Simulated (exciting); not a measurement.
The O K edge of atom 5 in TiZnO3, space group R3c, with 1 Ti at 1.87 Å, 1 Zn at 2.03 Å, 1 Ti at 2.16 Å and 1 Zn at 2.28 Å (4-fold, site symmetry 1), was computed at 2 levels: exchange and screened direct term (singlet BSE) and independent particles. Common settings: exciting, all-electron LAPW+lo, LDA, 3×3×3 shifted k points, 46 conduction bands, |G+q| up to 3 bohr⁻¹, full RPA screening with nempty = 77, Lorentzian half width 0.45 eV.

Energy from the Kohn–Sham onset, core level to the lowest empty state found on the meshes used; all runs on one relative scale:

```csv
E (eV),run 1,run 2
-6.0,0.02,0.03
-5.5,0.02,0.04
-5.0,0.02,0.04
-4.5,0.02,0.05
-4.0,0.03,0.07
-3.5,0.03,0.09
-3.0,0.04,0.14
-2.5,0.05,0.24
-2.0,0.06,0.51
-1.5,0.08,1.25
-1.0,0.13,1.10
-0.5,0.24,1.00
0.0,0.56,0.90
0.5,0.91,0.83
1.0,0.82,1.10
1.5,0.49,1.38
2.0,0.53,1.28
2.5,0.81,1.15
3.0,0.98,1.12
3.5,1.18,0.82
4.0,1.34,0.51
4.5,1.06,0.38
5.0,0.55,0.49
5.5,0.40,0.82
6.0,0.54,0.82
6.5,0.71,0.72
7.0,0.67,0.74
7.5,0.62,0.86
8.0,0.67,0.93
8.5,0.91,0.72
9.0,1.06,0.53
9.5,0.84,0.53
10.0,0.54,0.78
10.5,0.57,0.90
11.0,0.75,0.87
11.5,0.92,0.78
12.0,1.04,0.64
12.5,1.10,0.51
13.0,0.94,0.43
13.5,0.79,0.36
14.0,0.64,0.34
14.5,0.55,0.33
15.0,0.51,0.34
15.5,0.49,0.37
16.0,0.53,0.34
16.5,0.51,0.31
17.0,0.50,0.27
17.5,0.44,0.23
18.0,0.38,0.19
18.5,0.30,0.17
19.0,0.26,0.17
19.5,0.24,0.19
20.0,0.25,0.20
20.5,0.25,0.26
21.0,0.31,0.27
```

Q: Which run is which, and why?

Run 1: independent particles; highest local maximum in the window at 3.9 eV. Run 2: exchange and screened direct term (singlet BSE); highest local maximum in the window at 1.6 eV. The attractive direct term pulls weight down: the curves pass 0.21 at -0.6 and -2.6 eV in the order of the runs. Fine structure above the first lines is partly noise of the 27-point mesh.

Wall times in the study that this comes from, which may hold more runs than are used here (exciting, LDA, LAPW, TiZnO3, 10 atoms, k-mesh 3×3×3), on shared hosts:

| run | empty bands | hardware | runs | wall time |
| --- | --- | --- | --- | --- |
| SCF | – | 2 MPI ranks of Arm Neoverse V2 | 2 | 4.4 to 4.6 min each |
| core-level BSE | 46 | 2 MPI ranks of Arm Neoverse V2 | 1 | 35 min |
| independent-particle core spectrum, from stored matrix elements | 46 | 2 threads of Arm Neoverse V2 | 1 | 3 s |

Each time is that of one step. Some steps read the files of earlier runs, which need not all be listed here.

[Banner, clock and machine lines of the logs are left out without a mark of their own.]

[Logs are printed without paths, hosts, clocks, repeated set-up lines and the standing remarks that a program may print on its own settings, such as how far it seeks lower states.]

[Hosts, paths, dates, database ids (printed as entryN), source tags and the programs' standing remarks are cut or masked in the printed files.]
